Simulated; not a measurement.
The system is GdCBr, space group C2/m.

The structure is monoclinic, space group C2/m (No. 12). Conventional cell: a = 7.067 Å, b = 3.850 Å, c = 10.308 Å, α = 90.00°, β = 100.02°, γ = 90.00°. Nearest to Gd lie 5 C at 2.36 to 2.69 Å and 3 Br at 2.92 to 3.07 Å. Nearest to C lie 1 C at 1.33 Å and 5 Gd at 2.36 to 2.69 Å. Br has 3 Gd at 2.92 to 3.07 Å nearest. Farther neighbours and most contacts between anions are not listed.

```cif
data_structure
_symmetry_space_group_name_H-M 'P 1'
_symmetry_Int_Tables_number 1
_cell_length_a 4.0238
_cell_length_b 4.0238
_cell_length_c 10.3075
_cell_angle_alpha 98.786
_cell_angle_beta 98.786
_cell_angle_gamma 57.170
_cell_volume 138.10
loop_
_atom_site_label
_atom_site_type_symbol
_atom_site_fract_x
_atom_site_fract_y
_atom_site_fract_z
_atom_site_occupancy
Gd1 Gd 0.40986 0.40986 0.14525 1
Gd2 Gd 0.59014 0.59014 0.85475 1
C3 C 0.08769 0.08769 0.03610 1
C4 C 0.91231 0.91231 0.96390 1
Br5 Br 0.79970 0.79970 0.33110 1
Br6 Br 0.20030 0.20030 0.66890 1
```

Computed with an electronic-structure code: PBEsol with U = 6 eV on Gd f; plane-wave spin-polarised DFT, collinear, default PAW files, self-consistent single point. Run with cutoff 420 eV, 8×8×4 k-mesh, Fermi-Dirac occupations, smearing width 0.1 eV, search for lower states off, initial order ferro ++, supercell matrix ([1, 0, 0], [0, 1, 0], [0, 0, 1]), start orbitals atoms, PAW set soft 2, starting moments 7 7 0 0 0 0 μB. The run is spin-polarised. Functional: PBEsol with U = 6 eV on Gd f. The cell is a computed entry of a database, at its computed volume; whether it is the phase that this substance takes at low temperature was not checked, so the results belong to this structure alone. The program's own search for lower states was off in the run that this rests on. The 4f shell is half filled, so it carries no orbital moment to first order.

Question: Give the site moment at this level of theory.

By Hund's rule a half-filled 4f shell holds seven parallel spins, so Gd carries about 7 μB. The site moments add up to 13.74 μB, near the cell's 14.27 μB; the rest lies between the atoms. Symmetry leaves 3 kinds of site among the 6 atoms, and equivalent atoms carry values of equal size. Of the site moment by atom, the largest in size is 6.91 μB, on Gd1.

Site moment by atom:

```
atom  site moment (μB)
 Gd1              6.91
 Gd2              6.91
  C3             -0.02
  C4             -0.02
 Br5             -0.02
 Br6             -0.02
```

The run (SCF, PBEsol+U, spin-polarised, GdCBr, 6 atoms, k-mesh 8×8×4, cutoff 420 eV) took 33 s on 4 threads of Arm Neoverse V2, shared host.

[Logs and program files are shortened in this print: banners, set-up blocks, solver, clock and traceback lines can be left out without a mark of their own.]

[Logs are printed without paths, hosts, clocks, repeated set-up lines and the standing remarks that a program may print on its own settings, such as how far it seeks lower states.]

[Hosts, paths, dates, database ids (printed as entryN), source tags and the programs' standing remarks are cut or masked in the printed files.]

[Where a cell is said to come from a database of computed structures, the database is the Materials Project.]
